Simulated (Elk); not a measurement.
## Electronic structure of magnetic VAu4

Wanted: the exchange-split electronic structure of VAu4.

Program: Elk 11.2.3 (patched build). Level of theory: PBE; all-electron APW+lo, Dirac cores, scalar-relativistic bands. Results are calculated unless marked as measured.

## (1) The starting structure

Symmetry: I4/m, No. 87, tetragonal system. Conventional cell: a = 6.491 Å, b = 6.491 Å, c = 4.030 Å, α = 90.00°, β = 90.00°, γ = 90.00°. Nearest to V lie 12 Au at 2.86 to 2.90 Å. Nearest to Au lie 9 Au at 2.83 to 2.98 Å and 3 V at 2.86 to 2.90 Å. Farther neighbours are not listed.

The cell comes from a database of computed structures and need not be the stable phase.

## (2) The magnetic state

Bands and densities of states are read from a converged potential, so the magnetic state comes first.

This is the lowest of the starts that converged (ferro +).

The last three numbers of an atom's line are a seed field in its sphere. It points against the wanted moment and shrinks by the factor reducebf each loop.

elk.in

```
tasks
  0

xctype
  20

rgkmax
  7.0

nempty
  8

swidth
  0.001837

reducebf
  0.5

epsengy
  1e-05

maxscl
  100

lmaxi
  3

spinpol
  .true.

sppath
  './'

avec
  -6.13315371076 6.13315371076 3.80785109125
  6.13315371076 -6.13315371076 3.80785109125
  6.13315371076 6.13315371076 -3.80785109125

atoms
  2
  'V.in'
  1
  0.0000000000 0.0000000000 0.0000000000   0.000000 0.000000 -0.075000
  'Au.in'
  4
  0.6034164200 0.2047435500 0.8081599700   0.000000 0.000000 0.000000
  0.3965835800 0.7952564500 0.1918400300   0.000000 0.000000 0.000000
  0.2047435500 0.3965835800 0.6013271300   0.000000 0.000000 0.000000
  0.7952564500 0.6034164200 0.3986728700   0.000000 0.000000 0.000000

ngridk
  12 12 12
```

On the command line:

```console
$ OMP_NUM_THREADS=16 elk
```

Numbers of over 12 decimals in the logs are rounded to 6 here.

Log:

```text
Warning(init1): few empty states an atom for a second variation :    8.000000000
 they are its basis, with spin, DFT+U, afieldc (12 by default), in Hartree-Fock and RDMFT; 30 and more for pressures
Warning(gndstate): core states of species 2 leak from the muffin-tin :   0.2178035625E-03

--- INFO.OUT ---
┌─────────────────────────┐
│ Elk code version 11.2.3 │
└─────────────────────────┘

All units are atomic (Hartree, Bohr, etc.)

┌─────────────────────────────────────────────────┐
│ Ground-state run starting from atomic densities │
└─────────────────────────────────────────────────┘

Lattice vectors :
  -6.133153711       6.133153711       3.807851091
   6.133153711      -6.133153711       3.807851091
   6.133153711       6.133153711      -3.807851091

Species : 1 (V)
 parameters loaded from : V.in
 name : vanadium
 nuclear charge    :   -23.00000000
 electronic charge :    23.00000000
 atomic mass :    92860.67382
 muffin-tin radius :    2.400000000
 number of radial points in muffin-tin :    993
 inner part over the whole radius :   0.9920165687E-02
 number on inner part of muffin-tin    :    699
 approximate nuclear radius :   0.6897515165E-04
 number of mesh points to nuclear radius :    327
 atomic positions (lattice), magnetic fields (Cartesian) :
  1 :   0.00000000  0.00000000  0.00000000    0.00000000  0.00000000 -0.07500000

Species : 2 (Au)
 parameters loaded from : Au.in
 name : gold
 nuclear charge    :   -79.00000000
 electronic charge :    79.00000000
 atomic mass :    359048.0562
 muffin-tin radius :    2.651947224
 number of radial points in muffin-tin :   1393
 inner part over the whole radius :   0.9965142308E-02
 number on inner part of muffin-tin    :    999
 approximate nuclear radius :   0.1033733540E-03
 number of mesh points to nuclear radius :    525
 atomic positions (lattice), magnetic fields (Cartesian) :
  1 :  -0.39658358  0.20474355 -0.19184003    0.00000000  0.00000000  0.00000000
  2 :   0.39658358 -0.20474355  0.19184003    0.00000000  0.00000000  0.00000000
  3 :   0.20474355  0.39658358 -0.39867287    0.00000000  0.00000000  0.00000000
  4 :  -0.20474355 -0.39658358  0.39867287    0.00000000  0.00000000  0.00000000

Total number of atoms per unit cell :    5
Total muffin-tin volume :    370.4009500
 ratio of muffin-tin to unit cell volume :   0.6464939208

Spin treatment :
 spin-polarised
 global magnetic field (Cartesian) :    0.000000000       0.000000000       0.000000000
 collinear magnetisation in z-direction

Number of Bravais lattice symmetries :   16
Number of crystal symmetries         :    8
Crystal has inversion symmetry
Real symmetric eigensolver will be used

k-point grid :     12    12    12
k-point offset :    0.000000000       0.000000000       0.000000000
k-point set is reduced with full crystal symmetry group
Total number of k-points :      242

Muffin-tin radius times maximum |G+k| :    7.000000000
 using average radius
Maximum |G+k| for APW functions       :    2.690695573
Maximum (1/2)|G+k|²                   :    3.619921334
Maximum |G| for potential and density :    12.00000000
Constant for pseudocharge density :    8
 order of it for each species :   15  15
 order of it for pair densities of each species (exact exchange by exxq0 0: 15) :    8  10
Radial integration step length :    1

G-vector grid sizes :     40    40    40
Number of G-vectors :    16723

Maximum angular momentum used for
 APW functions            :    8
 outer part of muffin-tin :    6
 inner part of muffin-tin :    3

Number of empty states         :     40
Total number of valence states :    218
Total number of core states    :    202

Third-order local-orbitals added for an l without core states : T
Total number of local-orbitals :    170

Exchange-correlation functional :     20     0     0
 Perdew-Burke-Ernzerhof, Phys. Rev. Lett. 77, 3865 (1996)
 gradient requirement :    1
 generalised gradient approximation (GGA)

Smearing type :    3
 Fermi-Dirac
Smearing width :   0.1837000000E-02
Effective electronic temperature (K) :    580.0787206

Mixing type :    3
 Broyden mixing, J. Phys. A: Math. Gen. 17, L317 (1984)

Kohn-Sham potential initialised from atomic data

┌──────────────────────────────┐
│ Self-consistent loop started │
└──────────────────────────────┘

┌─────────────────┐
│ Loop number : 1 │
└─────────────────┘

Energies :
 Fermi                       :     0.145640
 sum of occupied eigenvalues :     -47447.046399014
 electron kinetic            :      88474.186898257
 core electron kinetic       :      84891.636827997
 Coulomb                     :     -164108.99359691
 Coulomb potential           :     -134032.44271757
 nuclear-nuclear             :     -7198.2454258253
 electron-nuclear            :     -179969.08889618
 Hartree                     :      23058.340725091
 Madelung                    :     -97092.772238130
 xc potential                :     -1888.6957492882
 xc effective B-field        :    -0.105208
 external B-field            :      0.000000
 exchange                    :     -1485.2052621891
 correlation                 :     -20.479951946127
 electron entropic           :    -0.18469894031566E-02
 total energy                :     -77140.493759780
 (external B-field energy excluded from total)

Density of states at Fermi energy :    168.6499473
 (states/Hartree/unit cell)

Estimated indirect band gap :   0.3331384399E-04
 from k-point 234 to k-point 76
Estimated direct band gap   :   0.4443010899E-03
 at k-point 119

Charges :
 core                        :    202.0000000
 valence                     :    137.0000000
 interstitial                :    6.652743942
 muffin-tins (core leakage)
  species : 1 (V)
   atom 1                    :    23.00306702     ( -0.2221825124E-06)
  species : 2 (Au)
   atom 1                    :    77.33604726     (  0.2416924489E-03)
   atom 2                    :    77.33604726     (  0.2416924489E-03)
   atom 3                    :    77.33604726     (  0.2416924489E-03)
   atom 4                    :    77.33604726     (  0.2416924489E-03)
 total in muffin-tins        :    332.3472561
 total calculated charge     :    338.9971091
 total charge                :    339.0000000
 error                       :   0.2890919067E-02

Moments :
 interstitial                :   0.8793150875E-01
 muffin-tins
  species : 1 (V)
   atom 1                    :    2.425568603
  species : 2 (Au)
   atom 1                    :   0.1975238597E-01
   atom 2                    :   0.1975238597E-01
   atom 3                    :   0.1975238597E-01
   atom 4                    :   0.1975238597E-01
 total in muffin-tins        :    2.504578147
 total moment                :    2.592509656

[... earlier loops left out ...]

┌──────────────────┐
│ Loop number : 32 │
└──────────────────┘

Energies :
 Fermi                       :     0.314438
 sum of occupied eigenvalues :     -47420.348456787
 electron kinetic            :      88510.726969030
 core electron kinetic       :      84892.580854501
 Coulomb                     :     -164144.16141440
 Coulomb potential           :     -133958.68972170
 nuclear-nuclear             :     -7198.2454258253
 electron-nuclear            :     -180114.93002865
 Hartree                     :      23169.014040070
 Madelung                    :     -97164.816553551
 xc potential                :     -1972.3201327107
 xc effective B-field        :    -0.65571440138439E-01
 external B-field            :      0.000000
 exchange                    :     -1487.0176501647
 correlation                 :     -20.493798758883
 electron entropic           :    -0.12884164080414E-02
 total energy                :     -77140.947182711
 (external B-field energy excluded from total)

Density of states at Fermi energy :    113.7736267
 (states/Hartree/unit cell)

Estimated indirect band gap :   0.3195886536E-04
 from k-point 48 to k-point 125
Estimated direct band gap   :   0.3822144189E-03
 at k-point 123

Charges :
 core                        :    202.0000000
 valence                     :    137.0000000
 interstitial                :    5.895137114
 muffin-tins (core leakage)
  species : 1 (V)
   atom 1                    :    21.35086370     ( -0.2221841182E-06)
  species : 2 (Au)
   atom 1                    :    77.93849980     (  0.2178035625E-03)
   atom 2                    :    77.93849980     (  0.2178035625E-03)
   atom 3                    :    77.93849980     (  0.2178035625E-03)
   atom 4                    :    77.93849980     (  0.2178035625E-03)
 total in muffin-tins        :    333.1048629
 total calculated charge     :    338.9970368
 total charge                :    339.0000000
 error                       :   0.2963243358E-02

Moments :
 interstitial                :   0.1491880533
 muffin-tins
  species : 1 (V)
   atom 1                    :    1.786519208
  species : 2 (Au)
   atom 1                    :  -0.7903259128E-02
   atom 2                    :  -0.7903259128E-02
   atom 3                    :  -0.7903259128E-02
   atom 4                    :  -0.7903259128E-02
 total in muffin-tins        :    1.754906171
 total moment                :    1.904094225

┌──────────────────────────────┐
│ Self-consistent loop stopped │
└──────────────────────────────┘

Warning : core states of species 2 leak from the muffin-tin :   0.2178035625E-03

Wrote STATE.OUT
```

Wall time 28 min (16 threads of Arm Neoverse V2, shared host); peak memory 3.4 GiB; 6.6 h of CPU time.

Spin moment in the muffin-tin sphere by atom:

```
atom  spin moment in the muffin-tin sphere (μB)
  V1                                       1.79
 Au2                                      -0.01
 Au3                                      -0.01
 Au4                                      -0.01
 Au5                                      -0.01
```

Read from the output:

- density of states at the Fermi level: 4.181 states/eV/cell
- moment between the spheres: 0.1492 μB
- magnetization: 1.904 μB
- final state: ferromagnetic

## (3) Levels along a path and on the mesh

The potential is kept. Point names follow a standard table for this cell's lattice and can differ from other conventions. The density of states is interpolated from the levels on the mesh (so its value at the Fermi level can differ from the smeared one of the ground-state run), and the bands are solved anew along a path of special points.

Changes to elk.in since step 2:

```diff
@@ -1,3 +1,7 @@
 tasks
-  0
+  10
+  20
+  15
+  33
+  73
 
@@ -42,3 +46,3 @@
   1
-  0.0000000000 0.0000000000 0.0000000000   0.000000 0.000000 -0.075000
+  0.0000000000 0.0000000000 0.0000000000   0.000000 0.000000 -0.000075
   'Au.in'
@@ -52 +56,22 @@
   12 12 12
+
+wplot
+  300 60 1
+  -0.35000 0.25000
+
+plot1d
+  7 84
+  0.00000000 0.00000000 0.00000000
+  -0.50000000 0.50000000 0.00000000
+  -0.50000000 0.50000000 0.50000000
+  0.00000000 0.00000000 0.00000000
+  -0.34636786 -0.34636786 0.34636786
+  -0.65363214 0.34636786 0.65363214
+  -0.50000000 0.50000000 0.50000000
+
+plot3d
+  0 0 0
+  1 0 0
+  0 1 0
+  0 0 1
+  26 26 26
```

On the command line:

```console
$ OMP_NUM_THREADS=16 elk
```

Log:

```text
┌─────────────────────────────────┐
│ Elk code version 11.2.3 started │
└─────────────────────────────────┘

Info(readinput): the functional depends on the density's gradient
 muffin-tin radial points multiplied by    2.00000
 (not where nrmtscf is given)

┌───────────────────┐
│ Current task : 10 │
└───────────────────┘
Info(checkmt): changed muffin-tin radius of species 2 (Au) from   2.8000 to   2.6519

Info(writedos):
 Total density of states written to TDOS.OUT

 Partial density of states written to PDOS_Sss_Aaaaa.OUT
 for all species and atoms

 Spin-quantisation axis :    0.000000000       0.000000000       1.000000000

 Eigenvalues of a random matrix symmetrised with the site
 symmetries in the Yₗₘ basis written to ELMIREP.OUT for all
 species and atoms. Degenerate eigenvalues correspond to
 irreducible representations of each site symmetry group

 Interstitial density of states written to IDOS.OUT

 Fermi energy is at zero in plots

 DOS units are states/Hartree/unit cell

┌───────────────────┐
│ Current task : 20 │
└───────────────────┘

Info(bandstr):
 Band structure plot written to BAND.OUT

 Fermi energy is at zero in plot

 Vertex location lines written to BANDLINES.OUT

┌───────────────────┐
│ Current task : 15 │
└───────────────────┘

Warning(init1): few empty states an atom for a second variation :    8.000000000
 they are its basis, with spin, DFT+U, afieldc (12 by default), in Hartree-Fock and RDMFT; 30 and more for pressures

Info(writelsj):
 muffin-tin L, S and J expectation values written to LSJ.OUT

┌───────────────────┐
│ Current task : 33 │
└───────────────────┘

Info(rhoplot): 3D density plot written to RHO3D.OUT

┌───────────────────┐
│ Current task : 73 │
└───────────────────┘

Info(vecplot):
 3D magnetisation density written to MAG3D.OUT

┌──────────────────┐
│ Elk code stopped │
└──────────────────┘
```

Run time: 7.4 min. Hardware: 16 threads; peak memory 4 GiB; 49 min of CPU time.

Electronic bands along the path, in eV, zero at the Fermi level; # counts the bands kept:

```
          point  up #25  up #26  up #27  up #28  down #22  down #23  down #24  down #25
              Γ    0.09    0.09    1.69    1.69     -1.88      0.50      1.28      1.28
0.55 of the way   -0.05    0.16    0.26    1.57     -2.11     -0.13      1.06      1.14
              X   -0.19    0.19    0.35    0.87     -2.34      0.60      0.86      0.98
        halfway   -0.23   -0.05    0.30    0.37     -2.33     -1.22     -0.21      0.81
              M    0.01    0.22    0.26    0.26     -2.11     -1.87     -1.87      1.29
        halfway   -0.10   -0.09    0.24    0.65     -2.26     -1.36      0.78      0.99
              Γ    0.09    0.09    1.69    1.69     -1.88      0.50      1.28      1.28
0.47 of the way   -0.57   -0.34    2.49    2.55     -0.47     -0.13     -0.13      0.82
              Z   -0.50    0.03    0.11    0.48     -1.75     -1.60     -1.60     -0.30
0.47 of the way   -0.36   -0.24    0.10    0.34     -1.81     -1.03     -0.90      0.95
             Z0   -0.50    0.03    0.11    0.48     -1.75     -1.60     -1.60     -0.30
        halfway   -0.27    0.10    0.27    0.27     -1.81     -1.81     -1.65     -0.09
              M    0.01    0.22    0.26    0.26     -2.11     -1.87     -1.87      1.29
```

The density of states has structure finer than the step of the table below, so its rows give means over 1 eV, whole bins alone (the curve runs from -9.52 to 6.75 eV). Peaks (eV: height): up -6.3: 5.70, -5.2: 5.04, -4.7: 5.89, -3.3: 6.57; down -6.2: 5.79, -4.7: 5.86, -3.3: 6.28, 1.4: 5.33; V1 d up -0.3: 3.29, 0.2: 3.08; V1 d down 1.4: 3.72; Au2 d up -6.3: 1.02, -5.2: 1.02, -4.7: 1.22, -3.3: 1.42.

Density of states against energy, zero at the Fermi level; means over each step; values in states/eV/cell:

```
energy (eV)     up   down  V1 d up  V1 d down  Au2 d up  Au2 d down
         -9  0.174  0.160   1.0e-4     6.6e-5    5.6e-4      5.6e-4
         -8  0.420  0.417  0.00160    0.00110   0.00961     0.00968
         -7   1.90   1.76   0.0289     0.0175     0.245       0.224
         -6   4.54   4.59   0.0765     0.0481     0.843       0.862
         -5   4.78   4.75   0.0693     0.0399     0.974       0.976
         -4   4.65   4.64    0.124     0.0673     0.962       0.978
         -3   3.94   4.00    0.119     0.0577     0.851       0.883
         -2   2.12   1.77    0.224     0.0524     0.366       0.344
         -1   1.36   1.03    0.620      0.177    0.0809      0.0866
          0   3.18  0.731     2.20      0.225     0.131      0.0396
          1   1.20   2.57    0.482       1.60    0.0642      0.0957
          2  0.701   2.15    0.153       1.25    0.0385      0.0763
          3  0.716  0.737    0.139      0.304    0.0299      0.0250
          4  0.833  0.927    0.105      0.252    0.0355      0.0315
          5  0.847  0.893   0.0698      0.142    0.0321      0.0313
          6  0.758  0.805   0.0446     0.0770    0.0262      0.0262
```

## (4) Summary of results

| Quantity | Value |
| --- | --- |
| state | ferromagnetic |
| largest moment | 1.79 μB |

Right at the Fermi level (the table gives means over its steps) the density of states is 3.4 states/eV a cell for spin up and 0.68 for spin down. Within the window shown, the centres of the V1 d states of the two spins lie 1.5 eV apart, a rough measure of the splitting of the spins. The state is the lowest of the starts that converged; no opposed start was among them. These are Kohn–Sham levels without spin–orbit coupling.

[Logs and program files are shortened in this print: banners, set-up blocks, solver, clock and traceback lines can be left out without a mark of their own.]

[Logs are printed without paths, hosts, clocks, repeated set-up lines and the standing remarks that a program may print on its own settings, such as how far it seeks lower states.]

[Hosts, paths, dates, database ids (printed as entryN), source tags and the programs' standing remarks are cut or masked in the printed files.]

[Where a cell is said to come from a database of computed structures, the database is the Materials Project.]
